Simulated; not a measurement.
# Muon sites in MoPbO4

Aim: the sites at which an implanted muon comes to rest in MoPbO4, and what a muon-spin experiment would see there. The muon is a hydrogen atom in the runs.

Main program and level: unnamed code; DFT, PBE, plane-wave PAW, PAW set soft_2, spin-polarised where the cell is neutral, scalar-relativistic.

## Step 1: Starting point

The cell holds 13 atoms: 2 Pb, 2 Mo, 8 O and 1 H. Cell: a = 5.431 Å, b = 5.431 Å, c = 7.169 Å, α = 67.7°, β = 67.7°, γ = 90.0°. It derives from MoPbO4 (Wulfenite). Nearest the centre at fractional (0.698, 0.757, 0.568): H13 at 0.00 Å, O11 at 2.12 Å, O10 at 2.14 Å, O12 at 2.16 Å, O5 at 2.23 Å, O9 at 2.31 Å, Pb2 at 2.53 Å, O7 at 2.62 Å. The cell carries charge +1.

## Step 2: Start at (0.698, 0.757, 0.568), cell charge +1

The muon is put into a void, 2.12 Å from the nearest atom. The cell has one electron fewer, as for a bare positive muon.

input.yaml reads:

```yaml
crystal:
  lattice:
    - [5.4312, 0.0, 0.0]
    - [0.0, 5.4312, 0.0]
    - [2.7156, 2.7156, 6.05325]
  atoms:
    - { symbol: Pb, position: [0.0, 0.0, 0.0] }
    - { symbol: Pb, position: [0.75, 0.25, 0.5] }
    - { symbol: Mo, position: [0.5, 0.5, 0.0] }
    - { symbol: Mo, position: [0.25, 0.75, 0.5] }
    - { symbol: O, position: [0.3055, 0.9041, 0.6622] }
    - { symbol: O, position: [0.6541, 0.2823, 0.1622] }
    - { symbol: O, position: [0.0323, 0.4337, 0.6622] }
    - { symbol: O, position: [0.1837, 0.5555, 0.1622] }
    - { symbol: O, position: [0.4445, 0.3459, 0.8378] }
    - { symbol: O, position: [0.0959, 0.9677, 0.3378] }
    - { symbol: O, position: [0.7177, 0.8163, 0.8378] }
    - { symbol: O, position: [0.5663, 0.6945, 0.3378] }
    - { symbol: H, position: [0.69836, 0.75718, 0.56813] }
total_charge: 1
kpoints:
  mp_grid: { grid: [2, 2, 2] }
scf:
  lower_state_search: "off"
  occupations: { method: fermi_dirac, width: 0.02 }
hamiltonian:
  xc: pbe
output:
  efg:
    contact_densities: true
    quadrupole_moments_barn: { Mo: -0.022, O: -0.02558 }
  forces: true
# [... lines on directions and stored grids left out ...]
relax:
  f_tol: 0.03
  max_steps: 35
```

Command:

```console
> dft run input.yaml --threads 4 --pin off --max-ram 8192MiB --backend cpu --events-out ev --progress --plain --runs-dir out
```

Numbers of over 12 decimals in the logs are rounded to 6 here.

Output:

```text
Mo, Pb: output.efg is read without spin–orbit coupling, which moves field gradients at and beside such atoms by some per cent and up to a factor of two; PAW files take it under magnetization.noncollinear and magnetization.spin_orbit
Engine: dft, aarch64-unknown-linux-gnu
Pseudopotentials: kind: paw
Pseudopotential: Pb, paw, valence charge 14, recommended cutoff 420 eV (normal), Pb.paw
Pseudopotential: Mo, paw, valence charge 14, recommended cutoff 420 eV (normal), Mo.paw
Pseudopotential: O, paw, valence charge 6, recommended cutoff 420 eV (normal), O.paw
Pseudopotential: H, paw, valence charge 1, recommended cutoff 420 eV (normal), H.paw
Functional definition: PBE
  parameter kappa = 0.804
  parameter beta = 0.066725
  exchange = pbe_x(kappa = kappa, mu = beta*pi^2/3)
  correlation = pbe_c(beta = beta)
Crystal: 13 atoms, lattice volume = 178.558 Å³
Basis set: ecut = 420 eV, 3469 PW (Γ), exchange–correlation on 80×80×96 points (8 copies of the dense FFT grid, shifted against one another)
Bands: 65, of which v1, the nominal top of the filled ones, is band 52 counted from 1 (51 counted from 0)
Symmetry: 1 space group operations
Space group: P1 (ITA 1), of the structure as read, at distance tolerance 5.6e-5 Å
k-points: 8
Non-local potential: Pb, projectors of the file, l = 0: 2, l = 1: 2, l = 2: 2, l = 3: 2
Non-local potential: Mo, projectors of the file, l = 0: 3, l = 1: 2, l = 2: 2, l = 3: 1
Non-local potential: O, projectors of the file, l = 0: 2, l = 1: 2, l = 2: 1
Non-local potential: H, projectors of the file, l = 0: 2, l = 1: 1
PAW form: soft (Blöchl's): semilocal exchange-correlation on the pseudo side does not see the compensation charge
PAW one-centre angular grid: Pb, 590 points (default); XC on 64 Gauss nodes
PAW one-centre angular grid: Mo, 590 points (default); XC on 64 Gauss nodes
PAW one-centre angular grid: O, 110 points (default); XC on 64 Gauss nodes
PAW one-centre angular grid: H, 110 points (default); XC on 64 Gauss nodes
Initial density: superposition of atomic densities (neutral atoms scaled as one to the charged cell's electrons: chi_scale 0, normalization atom), corrected by the library's trained network
Initial wavefunctions: pseudopotential atomic-orbital guess
Functional: x = pbe(κ = 0.804, μ = 0.219515), c = pbe(β = 0.066725)
SCF iter   1: F=—  HF=-38288.933597 eV  |F-HF|=—  |Δ(HF+E_count)|=         —  Δρ=3.28e-2  dr2=3.11e0  ethr=1.77e-3  ⟨swp⟩=6.0  Hψ=2158  notcnv=0
preconditioner: auto → Resta (q_TF=auto, 2.493 Å⁻¹)  ε∞=5.1  [insulator: Δε(μ)=1.680 eV  Ē_g=12.873 eV  σ=0.020 eV  W_gap=1.00  n_scr=36 (ndim 8)  ℏωp=26.1 eV  f_vac=0.036  D(μ)=0.00/eV (n_scr^D=0)  ε∞_Penn≈5.1]
[...]
relax step  21: F+E_penalty+E_count = -38291.35419785 eV  Δ(F+E_penalty+E_count) = -3.857e-4 eV  max|allowed force component| = 2.125e-2 eV/Å  Δτ_max = 0.0094 Å  (7 SCF iters, accepted)
NSCF: frozen V_eff on 8 k-points
[...]
SCF converged after 7 iterations
Free energy (F): -38291.354198 eV
Harris-Foulkes:  -38291.354198 eV  (|F-HF|=1.16e-8)
Internal energy: -38291.354198 eV  (E = F + TS)
E sigma→0 (E₀):  -38291.354198 eV
Fermi energy:    8.659505 eV
[...]
--- Forces (eV/Å), atoms counted from 1 ---
  atom   1  Pb    -0.00210142    -0.00036659    -0.00301718
  atom   2  Pb    -0.00221002     0.00005370    -0.00387604
  atom   3  Mo     0.00666628     0.00170005    -0.00394824
  atom   4  Mo    -0.01047152    -0.00238291    -0.00136600
  atom   5  O     -0.01700185    -0.01688004    -0.00724368
  atom   6  O      0.00014368    -0.01638293     0.01534685
  atom   7  O      0.02125838     0.01629988     0.00169588
  atom   8  O     -0.00727464     0.00652259     0.00877361
  atom   9  O     -0.00325345    -0.00834508    -0.00443481
  atom  10  O      0.00957269    -0.00093556     0.00276395
  atom  11  O      0.00244764     0.01359113    -0.00846306
  atom  12  O     -0.01528249     0.00247061     0.00447517
  atom  13  H      0.01758119     0.00466465    -0.00070460
  max |Σ_I F_I| component: 7.45e-5 eV/Å
--- PAW observables at the nuclei: V_zz in 10²¹ V/m², potentials from the cell's mean, atoms counted from 1 ---
[...]
atom  12  O  V_zz =    +2.639637   η = 0.7994   by run symmetry: allowed   C_q = -1.6327 MHz
            electrostatic potential = -624.428756 V   contact ρ = 2159.731334 e/Å³
  atom  13  H  V_zz =    +3.315129   η = 0.0326   by run symmetry: allowed
            electrostatic potential = -41.954961 V   contact ρ = 2.857146 e/Å³
--- Band table (eV; the first three rows and the last of 8) ---
  k-point 0: bands = [... 48 lower, 6.2993, 6.4739, 6.6068, 6.9129, 9.9372, 10.5554, 10.9079, 11.3920, ... 9 higher]
  k-point 1: bands = [... 48 lower, 6.2616, 6.4747, 6.5927, 6.8347, 10.3176, 10.4240, 11.1596, 11.2254, ... 9 higher]
  k-point 2: bands = [... 48 lower, 6.2700, 6.4296, 6.8471, 7.2373, 9.9519, 10.2762, 10.7694, 11.2529, ... 9 higher]
  k-point 7: bands = [... 48 lower, 6.3882, 6.4069, 6.9849, 7.1903, 10.3241, 10.4650, 10.9405, 11.1527, ... 9 higher]
--- Relaxed structure (21 steps of the walk, 21 accepted, 0 SCFs on fresh bases) ---
  F+E_penalty+E_count = -38291.35419785 eV   max|allowed force component| = 2.125e-2 eV/Å
  atoms:
    - { symbol: Pb, position: [-0.0077009, 0.010743, -0.022518] }
    - { symbol: Pb, position: [0.737317, 0.264500, 0.509885] }
    - { symbol: Mo, position: [0.455065, 0.473835, 0.032928] }
    - { symbol: Mo, position: [0.285045, 0.784540, 0.487954] }
    - { symbol: O, position: [0.305531, 0.885445, 0.687542] }
    - { symbol: O, position: [0.525659, 0.219077, 0.249597] }
    - { symbol: O, position: [0.077253, 0.470282, 0.623801] }
    - { symbol: O, position: [0.139532, 0.572517, 0.152794] }
    - { symbol: O, position: [0.437982, 0.316552, 0.860752] }
    - { symbol: O, position: [0.043334, 0.961539, 0.352607] }
    - { symbol: O, position: [0.711079, 0.759628, 0.878447] }
    - { symbol: O, position: [0.607464, 0.707673, 0.353309] }
    - { symbol: H, position: [0.880801, 0.830850, 0.401033] }
```

Run time: 47 s. Hardware: 4 threads of Arm Neoverse V1, shared host; peak memory 0.68 GiB.

Step by step:

```csv
step,energy less that of the first step (eV),largest force component (eV/Å)
1,0.0000,1.3755
2,-0.4024,0.6336
3,-0.9201,1.9255
4,-1.6342,2.5238
5,-2.3341,1.9580
6,-2.7645,1.1700
7,-2.9290,0.9002
8,-3.0069,0.8645
9,-3.0476,0.3779
10,-3.0975,0.4695
11,-3.1372,0.3999
12,-3.1703,0.1545
13,-3.2019,0.3775
14,-3.2468,0.2043
15,-3.3008,0.5417
16,-3.3571,0.4325
17,-3.3626,0.2632
18,-3.3726,0.3504
19,-3.3838,0.1085
20,-3.3874,0.0461
21,-3.3877,0.0213
```

The atoms that moved most (Å):

```csv
atom,dx,dy,dz,length
H13,0.537,-0.054,-1.011,1.146
O6,-0.460,-0.106,0.529,0.709
O11,0.074,-0.197,0.246,0.324
O12,0.266,0.114,0.094,0.304
O7,0.140,0.094,-0.232,0.287
O8,-0.265,0.067,-0.057,0.280
O10,-0.245,0.007,0.090,0.261
Mo3,-0.155,-0.053,0.199,0.258
```

The relaxed structure:

```cif
data_structure
_symmetry_space_group_name_H-M 'P 1'
_symmetry_Int_Tables_number 1
_cell_length_a 5.4312
_cell_length_b 5.4312
_cell_length_c 7.1687
_cell_angle_alpha 67.740
_cell_angle_beta 67.740
_cell_angle_gamma 90.000
_cell_volume 178.56
loop_
_atom_site_label
_atom_site_type_symbol
_atom_site_fract_x
_atom_site_fract_y
_atom_site_fract_z
_atom_site_occupancy
Pb1 Pb 0.99230 0.01074 0.97748 1
Pb2 Pb 0.73732 0.26450 0.50988 1
Mo3 Mo 0.45506 0.47384 0.03293 1
Mo4 Mo 0.28504 0.78454 0.48795 1
O5 O 0.30553 0.88544 0.68754 1
O6 O 0.52566 0.21908 0.24960 1
O7 O 0.07725 0.47028 0.62380 1
O8 O 0.13953 0.57252 0.15279 1
O9 O 0.43798 0.31655 0.86075 1
O10 O 0.04333 0.96154 0.35261 1
O11 O 0.71108 0.75963 0.87845 1
O12 O 0.60746 0.70767 0.35331 1
H13 H 0.88080 0.83085 0.40103 1
```

Nearest to the muon at the end: O 0.99 Å, O 1.82 Å, Mo 2.49 Å, O 2.54 Å, Pb 2.63 Å, O 2.67 Å. The second moment of the nuclear dipoles gives a zero-field width Δ of 0.027 μs⁻¹, carried by rare isotopes, so the decay isn't the Gaussian Kubo-Toyabe form.

## Step 3: Start at (0.698, 0.757, 0.568), neutral cell

The muon is put into a void, 2.12 Å from the nearest atom. The cell keeps the electron, as for muonium.

input.yaml: that of step 2 with these lines changed.

```diff
@@ -18,4 +18,5 @@
     - { symbol: O, position: [0.5663, 0.6945, 0.3378] }
-    - { symbol: H, position: [0.69836, 0.75718, 0.56813] }
-total_charge: 1
+    - { symbol: H, position: [0.69836, 0.75718, 0.56813], spin: 0.8 }
+magnetization:
+  spin_polarized: true
 kpoints:
```

Output:

```text
[...]
Crystal: 13 atoms, lattice volume = 178.558 Å³
Basis set: ecut = 420 eV, 3469 PW (Γ), exchange–correlation on 80×80×96 points (8 copies of the dense FFT grid, shifted against one another)
Bands: 66, of which v1, the nominal top of the filled ones, is band 53 counted from 1 (52 counted from 0)
Symmetry: 1 space group operations
[...]
k-points: 8
[...]
Starting moments: Σ|m| = 0.8 μB on 1 of 13 sites
[...]
SCF iter   1: F=—  HF=-38283.938899 eV  |F-HF|=—  |Δ(HF+E_count)|=         —  Δρ=5.39e-2 (↑5.39e-2 ↓5.09e-2)  dr2=2.26e1  dr2_m=3.58e-2  M=1.000 μB ∫|m|=1.003 μB  β_m=1.00  ethr=3.10e-3  ⟨swp⟩=6.0  Hψ=4024  notcnv=0
[...]
spin=Collinear: Resta preconditioning applied to the charge; magnetization (m = ρ↑ − ρ↓) channel mixes plain (no charge-response kernel on spin).
[...]
--- Band table (eV; the first three rows and the last of 16) ---
[...]
--- Relaxed structure (9 steps of the walk, 9 accepted, 0 SCFs on fresh bases) ---
  F+E_penalty+E_count = -38279.74145377 eV   max|allowed force component| = 2.967e-2 eV/Å
  atoms:
    - { symbol: Pb, position: [-0.00310625, -0.00470256, 0.00102397] }
    - { symbol: Pb, position: [0.744611, 0.240874, 0.505819] }
    - { symbol: Mo, position: [0.487643, 0.483738, 0.018435] }
    - { symbol: Mo, position: [0.254167, 0.748555, 0.492170] }
    - { symbol: O, position: [0.288540, 0.909497, 0.657364] }
    - { symbol: O, position: [0.662989, 0.268598, 0.165892] }
    - { symbol: O, position: [0.020302, 0.442115, 0.659745] }
    - { symbol: O, position: [0.171477, 0.542370, 0.182852] }
    - { symbol: O, position: [0.435156, 0.353342, 0.840390] }
    - { symbol: O, position: [0.137810, 0.984427, 0.305543] }
    - { symbol: O, position: [0.692857, 0.807534, 0.864795] }
    - { symbol: O, position: [0.573303, 0.674088, 0.345354] }
    - { symbol: H, position: [0.732611, 0.806745, 0.528747] }
[key lines of the parts left out:]
SCF converged after 7 iterations
Magnetization: 1.0000 μB (53.0000 up, 52.0000 down)
Free energy (F): -38279.741454 eV
Fermi energy:    9.046546 eV
```

Elapsed: 35 s, on 4 threads; peak memory 0.74 GiB.

Step by step:

```csv
step,energy less that of the first step (eV),largest force component (eV/Å)
1,0.0000,0.4797
2,-0.0784,0.2312
3,-0.0983,0.1350
4,-0.1036,0.0996
5,-0.1088,0.0616
6,-0.1112,0.0821
7,-0.1127,0.0476
8,-0.1132,0.0302
9,-0.1134,0.0297
```

The atoms that moved most (Å):

```csv
atom,dx,dy,dz,length
H13,0.079,0.162,-0.238,0.299
O10,0.140,0.003,-0.195,0.240
O11,-0.062,0.026,0.163,0.177
O8,-0.010,-0.015,0.125,0.126
Mo3,-0.017,-0.038,0.112,0.119
O12,0.059,-0.090,0.046,0.117
O5,-0.105,0.016,-0.029,0.110
O6,0.058,-0.064,0.022,0.090
```

The relaxed structure:

```xyz
13
Lattice="5.4312 0.0000 0.0000 0.0000 5.4312 0.0000 2.7156 2.7156 6.0533" Properties=species:S:1:pos:R:3 pbc="T T T"
Pb   -0.0141   -0.0228    0.0062
Pb    5.4177    2.6818    3.0618
Mo    2.6985    2.6773    0.1116
Mo    2.7170    5.4021    2.9792
O     3.3523    6.7248    3.9792
O     4.0513    1.9093    1.0042
O     1.9019    4.1928    3.9936
O     1.4279    3.4423    1.1068
O     4.6456    4.2012    5.0871
O     1.5782    6.1764    1.8495
O     6.1115    6.7343    5.2348
O     4.0516    4.5990    2.0905
H     5.4148    5.8175    3.2006
```

Nearest to the muon at the end: O 2.12 Å, O 2.14 Å, Pb 2.30 Å, O 2.34 Å, O 2.38 Å, O 2.60 Å. The cell keeps 1.00 μB; muon coupling A_iso 4016 MHz.

## Step 4: Start at (0.402, 0.836, 0.557), cell charge +1

The muon is put 0.94 Å from its nearest atom, a rough guess at a bonding site. The cell has one electron fewer, as for a bare positive muon.

input.yaml: that of step 3 with these lines changed.

```diff
@@ -18,5 +18,4 @@
     - { symbol: O, position: [0.5663, 0.6945, 0.3378] }
-    - { symbol: H, position: [0.69836, 0.75718, 0.56813], spin: 0.8 }
-magnetization:
-  spin_polarized: true
+    - { symbol: H, position: [0.40154, 0.83607, 0.55732] }
+total_charge: 1
 kpoints:
@@ -33,3 +32,2 @@
   forces: true
-# [... lines on directions and stored grids left out ...]
 relax:
```

Output:

```text
[...]
Crystal: 13 atoms, lattice volume = 178.558 Å³
Basis set: ecut = 420 eV, 3469 PW (Γ), exchange–correlation on 80×80×96 points (8 copies of the dense FFT grid, shifted against one another)
Bands: 65, of which v1, the nominal top of the filled ones, is band 52 counted from 1 (51 counted from 0)
Symmetry: 1 space group operations
[...]
k-points: 8
[...]
SCF iter   1: F=—  HF=-38284.615752 eV  |F-HF|=—  |Δ(HF+E_count)|=         —  Δρ=2.39e-2  dr2=1.22e0  ethr=1.77e-3  ⟨swp⟩=6.2  Hψ=2190  notcnv=0
[...]
SCF iter   9: F=-38284.213723 eV  HF=-38284.213726 eV  |F-HF|=3.25e-6  |Δ(HF+E_count)|=   3.59e-6  Δρ=6.97e-5  dr2=9.56e-6  ethr=2.16e-8  ⟨swp⟩=3.0  Hψ=1697  notcnv=0
SCF 1 converged in 9 iterations: F = -38284.213723 eV  dr2 = 9.56e-6
[...]
atom  13  H  V_zz =    +2.706274   η = 0.0548   by run symmetry: allowed
            electrostatic potential = -41.532027 V   contact ρ = 2.719587 e/Å³
--- Relaxed structure (15 steps of the walk, 14 accepted, 0 SCFs on fresh bases) ---
  F+E_penalty+E_count = -38291.24575836 eV   max|allowed force component| = 2.797e-2 eV/Å
  atoms:
    - { symbol: Pb, position: [-0.011552, 0.00833976, -0.011492] }
    - { symbol: Pb, position: [0.767206, 0.283784, 0.466922] }
    - { symbol: Mo, position: [0.489565, 0.478862, 0.00305101] }
    - { symbol: Mo, position: [0.243074, 0.744909, 0.478160] }
    - { symbol: O, position: [0.299775, 0.903486, 0.654721] }
    - { symbol: O, position: [0.680934, 0.286916, 0.144897] }
    - { symbol: O, position: [0.027229, 0.432321, 0.642084] }
    - { symbol: O, position: [0.188662, 0.556534, 0.173183] }
    - { symbol: O, position: [0.414837, 0.322281, 0.849834] }
    - { symbol: O, position: [0.103224, 0.979286, 0.316588] }
    - { symbol: O, position: [0.685839, 0.800200, 0.805211] }
    - { symbol: O, position: [0.565075, 0.694599, 0.328167] }
    - { symbol: H, position: [0.447672, 0.844554, 0.705993] }
[key lines of the parts left out:]
SCF converged after 8 iterations
Free energy (F): -38291.245758 eV
Fermi energy:    8.782486 eV
```

It took 29 s on 4 threads; peak memory 0.68 GiB; 95 s of CPU time.

Step by step:

```csv
step,energy less that of the first step (eV),largest force component (eV/Å)
1,0.0000,20.6161
2,-4.0342,8.5117
3,-5.5764,3.4486
4,-6.2425,1.4594
5,-6.5496,1.3321
6,-6.7525,1.1395
7,-6.8716,1.2142
8,-6.9258,0.8562
9,-7.0010,0.5430
10,-6.9659,0.9543
11,-7.0275,0.1892
12,-7.0299,0.0396
13,-7.0307,0.0313
14,-7.0315,0.0378
15,-7.0320,0.0280
```

Relaxation step 10 was tried and not accepted.

The atoms that moved most (Å):

```csv
atom,dx,dy,dz,length
H13,0.654,0.450,0.900,1.200
O11,-0.262,-0.176,-0.197,0.372
Pb2,0.004,0.094,-0.200,0.221
Mo4,-0.097,-0.087,-0.132,0.186
O9,-0.128,-0.096,0.073,0.176
O7,-0.082,-0.062,-0.122,0.159
O6,0.099,-0.022,-0.105,0.146
O10,-0.018,0.005,-0.128,0.130
```

Nearest to the muon at the end: O 1.01 Å, O 1.67 Å, Mo 2.39 Å, Mo 2.50 Å, Pb 2.51 Å, O 2.60 Å. The second moment of the nuclear dipoles gives a zero-field width Δ of 0.028 μs⁻¹, carried by rare isotopes, so the decay isn't the Gaussian Kubo-Toyabe form.

[end of part 1 of 2]

[Logs are printed without paths, hosts, clocks, repeated set-up lines and the standing remarks that a program may print on its own settings, such as how far it seeks lower states.]

[Hosts, paths, dates, database ids (printed as entryN), source tags and the programs' standing remarks are cut or masked in the printed files.]
